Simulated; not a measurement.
# GaAs (F-43m): optical mode 3 T2, moving along [-110] against strain, fitted and tested on a withheld row

System: GaAs (F-43m), 1 Ga and 1 As in the cell. From the study “GaAs (F-43m): modes against uniaxial strain along [110]”.

Method: DFT LDA, scalar-relativistic, plane waves, PAW; PAW set soft_1. Settings shared by all rows: cutoff 420 eV. With the field response the log warns that the k mesh is coarse for the force constants too, so the frequencies are to be taken as unconverged. These are harmonic frequencies at zero temperature: anharmonic shifts, linewidths and thermal expansion are left out. The PAW files were made for PBE; the program adapts parts of them to the functional of the run, but their partial waves stay those of PBE, an approximation that was not tested in this session. Only the zone centre was solved, so an instability at another wavevector cannot show here.

Without the LO-TO term; optical modes are counted from below at rest and tracked from member to member by their patterns, and modes that stay within 0.3 cm⁻¹ of each other stand once; labels, where given, are those at rest; the edges not held and the atoms are relaxed in each cell.

The table, with one value held back:

| strain (%) | optical mode 3 T2, moving along [-110] (cm⁻¹) |
| --- | --- |
| -4 | 270.32 |
| -3 | 269.78 |
| -2 | 269.31 |
| -1 | 268.93 |
| 0 | 268.67 |
| 1 | 268.47 |
| 2 | 268.31 |
| 3 | ? |
| 4 | 268.11 |

Q: Choose a law, fit it, and give the withheld optical mode 3 T2, moving along [-110] (strain = 3 %).

**Law.** A mode that keeps its pattern shifts smoothly with strain, linearly at first; a cubic holds the slope and its change. In symbols, ω = c0 + c1 x + c2 x² + c3 x³, x in %, with optical mode 3 T2, moving along [-110] in cm⁻¹.

**Fit.** Least squares on 8 rows gives c0 = 268.671, c1 = -0.24056, c2 = 0.034323 and c3 = -0.0022847.

| strain (%) | computed | fit | computed − fit |
| --- | --- | --- | --- |
| -4 | 270.32 | 270.329 | -0.009 |
| -3 | 269.78 | 269.763 | 0.017 |
| -2 | 269.31 | 269.308 | 0.002 |
| -1 | 268.93 | 268.948 | -0.018 |
| 0 | 268.67 | 268.671 | -0.001 |
| 1 | 268.47 | 268.462 | 0.008 |
| 2 | 268.31 | 268.309 | 0.001 |
| 4 | 268.11 | 268.112 | -0.002 |

At zero strain the mode shifts by -0.241 cm⁻¹, or -0.0895 %, for each percent of strain.

**Prediction.** At strain = 3 % the law predicts 268.197 cm⁻¹. The computed value is 268.19 cm⁻¹, within one unit of its last digit of the prediction. The row lies between fitted rows, so this is an interpolation. The miss is of the size of the rounding of the printed values.

Wall times in the study that this comes from, which may hold more runs than are used here (LDA, GaAs, 2 atoms, cutoff 420 eV), all on 4 threads of AMD EPYC 7R43 (Zen 3), shared host:

| run | k-mesh | runs | wall time |
| --- | --- | --- | --- |
| cell relaxation | 12×12×12 | 1 | 9.3 s |
| cell relaxation | 20×20×20 | 9 | 24 s to 2.2 min each |
| DFPT phonons | 20×20×20 | 9 | 3.8 to 5.1 min each |

[Hosts, paths, dates, database ids (printed as entryN), source tags and the programs' standing remarks are cut or masked in the printed files.]
